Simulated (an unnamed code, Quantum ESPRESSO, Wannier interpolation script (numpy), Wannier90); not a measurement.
# NaBi: intrinsic spin Hall effect, part 2 of 2

Wanted: a Wannier model of NaBi with spin–orbit coupling and its spin Hall conductivity.

unnamed code; PBE, plane waves, spinors with spin–orbit coupling; Wannier interpolation.

So far. Step 2 (Self-consistent run): The run, held to time reversal, converged; its Fermi energy lies at 7.80 eV on this program's zero. Step 3 (The Wannier set): The run wrote the overlaps, projections and energies for the next step.

## (5) A changed input

Level of this step: Wannier interpolation of PBE plane-wave DFT on spinors with spin-orbit coupling, PAW potentials; rigid bands, intrinsic parts (Wannier interpolation script (numpy)).

One choice of the model is changed to see whether the results hang on it: another start of the spread descent.

The input, berry.in:

```
seed = w
model = projections
fermi_energy = 7.80389
temperature = 100
threads = 2
electrons = 6
meshes = 28 28 21  60 60 45
reduce_mesh = true
outer_window = -4.13 34.64
frozen_window = -4.13 10.80
subspace_iterations = 15
spread_steps = 150
l_leaves_out = 2  # p shells of the metals
broadening = 0.1
start = sp3
bands_file = bands.tsv
path = 0 0 0  0 0.5 0  0.5 0.5 0  0 0 0  0 0 0.5  0 0.5 0.5
check_window = 1.5
```

On the command line:

```
$ python berry.py berry.in
```

The program printed:

```text
Wannier interpolation of Berry-phase quantities

 bands 78, functions 16, k-points 48 (4 4 3), neighbours 6
 states in the outer window: 50 to 58; frozen: 6 to 10
 subspace: Omega_I = 24.0206 A^2 after 15 iterations; least singular value of the projections 7.05e-02; spread descent 150 steps; share on the trial orbitals 0.9651
 total spread 31.6564 A^2
   n      centre (A)                     spread (A^2)
   1    2.0557    2.1985    2.9388     2.2180
   2    2.0557    2.1985    2.9388     2.2180
   3    1.8837    1.0048    2.6330     2.2133
   4    1.8837    1.0048    2.6330     2.2133
   5    1.8678    1.8243    1.6058     2.1987
   6    1.8678    1.8243    1.6058     2.1987
[...]
sums are averaged over 32 operations of the point group (16 with time reversal)
 Fermi level of the model for 6 electrons at 100 K: 7.7733 eV (-31 meV from the typed one)

 bands on the path within 1.5 eV of the Fermi level: miss against the run's own, r.m.s. 105.5 meV, largest 400 meV (286 levels)
 model ready after 2 s

 anomalous Hall conductivity at the Fermi level (S/cm)
   mesh            T = 0: yz          zx          xy    |  T: yz          zx          xy       seconds   points summed
   28   28   21          0.0         0.0         0.0  |         0.0         0.0         0.0       2.9     16464
   60   60   45          0.0         0.0         0.0  |         0.0         0.0         0.0       2.5     13824
 mesh 28 28 21: spin Hall z:xy x:yz y:zx     355.0     235.9     235.0; orbital     859.6     132.4     761.6; Nernst   0.000   0.000   0.000
 mesh 60 60 45: spin Hall z:xy x:yz y:zx     257.4     253.6     212.7; orbital     861.8     135.5     753.0; Nernst   0.000   0.000   0.000
 largest part removed by the averaging on the shifted mesh 28 28 21 (noise of model and mesh): ahc 9, shc 355, ohc 75

 at the Fermi level, T = 100 K: states below 6.001, density of states 0.518 /eV a cell
[...]
plasma energies xx yy zz (eV):    7.091    7.091    2.940
[...]
spin Hall conductivity ((hbar/e) S/cm); rows current, columns field
   x         0.0        0.0        0.0
             0.0        0.0      253.6
             0.0     -212.7        0.0
   y         0.0        0.0     -253.6
             0.0        0.0        0.0
           212.7        0.0        0.0
   z         0.0      257.4        0.0
          -257.4        0.0        0.0
             0.0        0.0        0.0
 orbital (atom-centred) Hall conductivity ((hbar/e) S/cm); rows current, columns field
   x         0.0        0.0        0.0
             0.0        0.0      135.5
             0.0     -753.0        0.0
   y         0.0        0.0     -135.5
             0.0        0.0        0.0
           753.0        0.0        0.0
   z         0.0      861.8        0.0
          -861.8        0.0        0.0
             0.0        0.0        0.0
[...]
done after 8 s
```

It took 8.1 s on 2 threads of Arm Neoverse V2, shared host; peak memory 0.2 GiB; 14 s of CPU time.

This step gave:

| Property | Result |
| --- | --- |
| gauge-invariant spread | 24.02 Å² |
| miss along the path near the Fermi energy, r.m.s. | 0.1055 eV |
| miss along the path near the Fermi energy, largest | 0.3995 eV |
| total spread | 31.66 Å² |

The miss along the path goes from 134 to 106 meV r.m.s. That is beyond the limits, so its sums don't count.

## (6) Another try

One choice of the model is changed to see whether the results hang on it: a long subspace iteration.

Changes to berry.in since step 5:

```diff
@@ -10,7 +10,7 @@
 frozen_window = -4.13 10.80
-subspace_iterations = 15
 spread_steps = 150
+start = atomic
 l_leaves_out = 2  # p shells of the metals
 broadening = 0.1
-start = sp3
+subspace_iterations = 120
 bands_file = bands.tsv
```

On the command line:

```
$ python berry.py berry.in
```

The program printed:

```text
Wannier interpolation of Berry-phase quantities

 bands 78, functions 16, k-points 48 (4 4 3), neighbours 6
 states in the outer window: 50 to 58; frozen: 6 to 10
 subspace: Omega_I = 24.0046 A^2 after 62 iterations; least singular value of the projections 7.03e-02; spread descent 23 steps; share on the trial orbitals 0.9622
 total spread 37.5842 A^2
   n      centre (A)                     spread (A^2)
   1    1.7026    1.7026    2.4336     2.9821
   2    1.7026    1.7026    2.4336     2.9821
   3    1.7026    1.7026    2.4336     2.6410
   4    1.7026    1.7026    2.4336     2.6410
   5    1.7026    1.7026    2.4336     2.4934
   6    1.7026    1.7026    2.4336     2.4934
[...]
sums are averaged over 32 operations of the point group (16 with time reversal)
 Fermi level of the model for 6 electrons at 100 K: 7.7531 eV (-51 meV from the typed one)

 bands on the path within 1.5 eV of the Fermi level: miss against the run's own, r.m.s. 132.5 meV, largest 506 meV (284 levels)
 model ready after 3 s

 anomalous Hall conductivity at the Fermi level (S/cm)
   mesh            T = 0: yz          zx          xy    |  T: yz          zx          xy       seconds   points summed
   28   28   21          0.0         0.0         0.0  |         0.0         0.0         0.0       2.9     16464
   60   60   45          0.0         0.0         0.0  |         0.0         0.0         0.0       2.5     13824
 mesh 28 28 21: spin Hall z:xy x:yz y:zx     111.6     299.2     259.2; orbital     889.2     160.8     780.4; Nernst   0.000   0.000   0.000
 mesh 60 60 45: spin Hall z:xy x:yz y:zx     108.9     297.9     257.6; orbital     894.3     159.6     781.4; Nernst   0.000   0.000   0.000
 largest part removed by the averaging on the shifted mesh 28 28 21 (noise of model and mesh): ahc 0, shc 1, ohc 10

 at the Fermi level, T = 100 K: states below 6.005, density of states 0.532 /eV a cell
[...]
plasma energies xx yy zz (eV):    6.882    6.882    3.233
[...]
spin Hall conductivity ((hbar/e) S/cm); rows current, columns field
   x         0.0        0.0        0.0
             0.0        0.0      297.9
             0.0     -257.6        0.0
   y         0.0        0.0     -297.9
             0.0        0.0        0.0
           257.6        0.0        0.0
   z         0.0      108.9        0.0
          -108.9        0.0        0.0
             0.0        0.0        0.0
 orbital (atom-centred) Hall conductivity ((hbar/e) S/cm); rows current, columns field
   x         0.0        0.0        0.0
             0.0        0.0      159.6
             0.0     -781.4        0.0
   y         0.0        0.0     -159.6
             0.0        0.0        0.0
           781.4        0.0        0.0
   z         0.0      894.3        0.0
          -894.3        0.0        0.0
             0.0        0.0        0.0
[...]
done after 8 s
```

The job ended after 8.7 s (2 threads; peak memory 0.2 GiB; 14 s of CPU time).

Numbers from this step:

- gauge-invariant spread: 24.00 Å²
- miss along the path near the Fermi energy, r.m.s.: 0.1325 eV
- miss along the path near the Fermi energy, largest: 0.5060 eV
- total spread: 37.58 Å²

The miss along the path goes from 134 to 132 meV r.m.s. That is beyond the limits, so its sums don't count.

## (7) What came out

- Hall conductivities: none obtained

**Reading.** No Hall value is taken from this chain: the model missed its limits, as told above.

[Logs and program files are shortened in this print: banners, set-up blocks, solver, clock and traceback lines can be left out without a mark of their own.]

[Logs are printed without paths, hosts, clocks, repeated set-up lines and the standing remarks that a program may print on its own settings, such as how far it seeks lower states.]

[Hosts, paths, dates, database ids (printed as entryN), source tags and the programs' standing remarks are cut or masked in the printed files.]

[Where a cell is said to come from a database of computed structures, the database is the Materials Project.]

[Lattice constants of own cells that a recipe calls measured were typed without a cited source.]

[This study's Quantum ESPRESSO runs used version 7.5.]
